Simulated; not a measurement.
# GaS (layers cut from the bulk crystal): the gap up the ladder of methods, part 2 of 2

What gap does each level of theory give for GaS (layers cut from the bulk crystal), and in what time?

Density functionals, hybrids and G0W0, plane waves, PAW. Known limits of the many-body steps: finite bands, screening cutoff and k mesh; no spin-orbit coupling in G0W0; d shells not analysed; screening cutoff under 40 eV in some runs.

So far. Step 3 (PBEsol+SOC on the 6×6×1 mesh): Over mesh and listed points the gap is 1.731 eV, from k = (0.033, 0.033, 0.000) to k = (0.500, 0.000, 0.000). The least direct gap found is 1.952 eV, at k = Γ. On the 6×6×1 mesh alone the same run gives 1.739 eV, so that mesh misses an edge of PBEsol+SOC: 1.739 − 1.731 = +0.008 eV.

## Step 5: G0W0@PBEsol, 6×6×1 mesh, 545 empty bands, screening to 50 eV, PAW set soft_1 files

G0W0 replaces the xc potential by a self-energy built once from the orbitals of the start. Levels are corrected in the window of bands that the input names, at points of the mesh.

This step: G0W0 on PBEsol, plane waves, PAW; PAW set soft_1.

The input, input.yaml:

```yaml
crystal:
  lattice:
    - [3.546682713, 0.0, 0.0]
    - [-1.7733413565, 3.0715173286, 0.0]
    - [0.0, 0.0, 62.4]
  atoms:
    - { symbol: S, position: [0.7619484633, 0.2380515367, 0.3430951414] }
    - { symbol: Ga, position: [0.0952817967, 0.9047182033, 0.3605899108] }
    - { symbol: Ga, position: [0.0952817967, 0.9047182033, 0.3993450493] }
    - { symbol: S, position: [0.42861513, 0.57138487, 0.4167688374] }
    - { symbol: S, position: [0.0952817967, 0.9047182033, 0.4632250807] }
    - { symbol: Ga, position: [0.42861513, 0.57138487, 0.4806389071] }
    - { symbol: Ga, position: [0.42861513, 0.57138487, 0.5193610929] }
    - { symbol: S, position: [0.7619484633, 0.2380515367, 0.5367749193] }
    - { symbol: S, position: [0.42861513, 0.57138487, 0.5832311626] }
    - { symbol: Ga, position: [0.7619484633, 0.2380515367, 0.6006549507] }
    - { symbol: Ga, position: [0.7619484633, 0.2380515367, 0.6394100892] }
    - { symbol: S, position: [0.0952817967, 0.9047182033, 0.6569048586] }
  periodic: [true, true, false]
kpoints:
  mp_grid: { grid: [6, 6, 1] }
hamiltonian:
  xc: pbesol
  pseudopotentials: { kind: paw, paw: { folder: soft_1 }, xc_functional: pbe }
scf:
  occupations: { method: fixed }
  convergence: { dr2_threshold: 1.0e-10 }
gw:
  n_empty_bands: 545
  ecut_chi: 50.0
  qp_bands: [v4, c4]
  qp_kpoints: band_edges
  screening: { model: contour_deformation }
```

On the command line:

```sh
> dft run input.yaml --threads 4 --pin off --max-ram 17510MiB --backend cpu --events-out ev --progress --plain --runs-dir out
```

Numbers of over 12 decimals in the logs are rounded to 6 here.

The program printed:

```text
[...]
Crystal: 12 atoms, lattice volume = 679.767 Å³
Basis set: ecut = 420 eV, 13163 PW (Γ)
Bands: 69, of which v1, the nominal top of the filled ones, is band 57 counted from 1 (56 counted from 0)
Symmetry: 12 space group operations
[...]
k-points: 7 of 36
[...]
0    61     -2.6048    -8.8042    -3.9000   -13.6697  0.7922    -1.6258    -1.6393  root
[...]
6    58     -3.2446    -7.1077    -3.4929   -11.1537  0.7924    -2.6876    -2.6916  root
     6    59     -3.2446    -7.1077    -3.4929   -11.1537  0.7924    -2.6876    -2.6916  root
     6    60     -2.9514    -7.6192    -3.5232   -11.7827  0.7861    -2.3050    -2.3111  root
     6    61     -2.8664    -7.5087    -3.5126   -11.6419  0.7840    -2.2399    -2.2459  root
[key lines of the parts left out:]
SCF converged after 15 iterations
Free energy (F): -27776.318474 eV
Fermi energy:    -5.667398 eV
```

The job ended after 14 min (4 threads of Arm Neoverse V2, shared host; peak memory 5.8 GiB; 53 min of CPU time).

This step gave:

```yaml
bands_summed: 602
plane_waves_in_the_screening_matrix: 515
g0w0_gap_over_the_corrected_points: 2.534 eV
k_of_the_valence_top: 0, 0, 0
k_of_the_conduction_bottom: 0, -0.5, 0
starting_gap_on_the_mesh: 1.740 eV
z_at_the_valence_top: 0.7721
z_at_the_conduction_bottom: 0.7941
least_direct_g0w0_gap_over_the_corrected_points: 3.155 eV
```

Over all 7 irreducible mesh points the G0W0 gap is 2.534 eV, from k = Γ to k = (0.000, -0.500, 0.000). The PBEsol gap of this run on the mesh is 1.740 eV. The two states that bound the G0W0 gap lie that far apart at the start, so the correction of the gap is 2.534 − 1.740 = +0.794 eV.

## Step 6: Gap and time by level

Each gap is the least one over the points named; times are wall times on shared hosts, not benchmarks. A G0W0 time includes the run's own self-consistent start. Runs with listed points see these and the mesh alone, so an edge that moves elsewhere is missed. Rows marked * are further runs, not shown as steps, whose inputs differ from the G0W0 step on the same start in the columns given; solver thresholds can differ too. Symmetry makes (0.500, 0.000, 0.000) and (0.000, -0.500, 0.000) one point.

| level | mesh | files, cutoff | bands summed, screening | points | gap (eV) | valence top | conduction bottom | least direct gap (eV) | time |
| --- | --- | --- | --- | --- | --- | --- | --- | --- | --- |
| PBEsol | 6×6×1 | soft_1 PAW, 420 eV | - | mesh and path | 1.733 | (0.033, 0.033, 0.000) | (0.500, 0.000, 0.000) | 1.953 | 19 s |
| PBEsol+SOC | 6×6×1 | soft_1 PAW, 420 eV | - | mesh and listed points | 1.731 | (0.033, 0.033, 0.000) | (0.500, 0.000, 0.000) | 1.952 | 1.8 min |
| HSE06 | 6×6×1 | soft_1 PAW, 420 eV | - | mesh and listed points | 2.534 | Γ | (0.500, 0.000, 0.000) | 3.046 | 7.6 min |
| G0W0@PBEsol* | 6×6×1 | soft_1 PAW, 420 eV | 285, 28 eV | all 7 irreducible mesh points | 2.435 | Γ | (0.000, -0.500, 0.000) | 3.119 | 4.6 min |
| G0W0@PBEsol | 6×6×1 | soft_1 PAW, 420 eV | 602, 50 eV | all 7 irreducible mesh points | 2.534 | Γ | (0.000, -0.500, 0.000) | 3.155 | 14 min |

## Step 7: Summary of results

| Item | Value |
| --- | --- |
| PBEsol, over mesh and path | 1.733 eV |
| PBEsol+SOC, over mesh and listed points | 1.731 eV |
| HSE06, over mesh and listed points | 2.534 eV |
| G0W0@PBEsol (602 bands, 6×6×1), over all 7 irreducible mesh points | 2.534 eV |
| known limits | finite bands, screening cutoff and k mesh; no spin-orbit coupling in G0W0; d shells not analysed; screening cutoff under 40 eV in some runs |

The rows run from 1.731 eV (PBEsol+SOC) to 2.534 eV (G0W0@PBEsol (602 bands, 6×6×1)). They differ in bands and screening cutoff of G0W0 and the points over which the gap was sought as well as in level, so only pairs that share these are like for like. PBEsol+SOC against PBEsol: 1.731 − 1.733 = −0.002 eV, with the same mesh, set of files (read in its fully relativistic form for the spin-orbit run) and cutoff, and both edges at the same k points. The spin-orbit run sees mesh and listed points alone, so its gap is an upper bound: the coupling can move an edge off these points, and the change over the zone, its sign included where it is small, is not known. G0W0@PBEsol (602 bands, 6×6×1) moves the gap of its own start on the mesh by 2.534 − 1.740 = +0.794 eV, between the same two levels. Over mesh and path, PBEsol puts the valence top at k = (0.033, 0.033, 0.000), where no G0W0 correction was computed. The G0W0 gap over the whole zone is therefore not known from this run; at its settings it can only be equal to or under the 2.534 eV found, and no correction is carried over from another point. For the start itself the gap is 1.733 eV over mesh and path and 1.740 eV on the mesh of the G0W0 run. What spin-orbit coupling does to the G0W0 levels was not computed, so no sum with the G0W0 gap is formed. For G0W0@PBEsol: from 285 bands and 28 eV to 602 bands and 50 eV the gap moves by 2.534 − 2.435 = +0.099 eV; bands and screening cutoff rise together, so their parts are not told apart. Two runs can't test a law of convergence, so the limit is not known. The G0W0 runs are scalar-relativistic. One-shot GW is known to converge slowly in bands for compounds with shallow d shells. The cell holds Ga; the filling of the d shell and its place against the gap were not analysed here. No pair of G0W0 runs that differ in the mesh alone is shown (6×6×1 is a supercell whose nearest images lie 21 Å apart), so the error from the mesh is not known here. G0W0 is shown with one set of atomic data (soft_1 PAW), so the error from the files is not known here. A screening cutoff under 40 eV is crude: G0W0@PBEsol with 285 bands at 28 eV.

[Paths, hosts, dates, memory and timing lines, banners, echoed tables and standing remarks are left out of the program output.]

[Logs are printed without paths, hosts, clocks, repeated set-up lines and the standing remarks that a program may print on its own settings, such as how far it seeks lower states.]

[Runs of the session that timed out or met a known fault of the program may be left out.]

[Cells called generated may have been cut or substituted from an entry of the Crystallography Open Database or the Materials Project.]

[Hosts, paths, dates, database ids (printed as entryN), source tags and the programs' standing remarks are cut or masked in the printed files.]
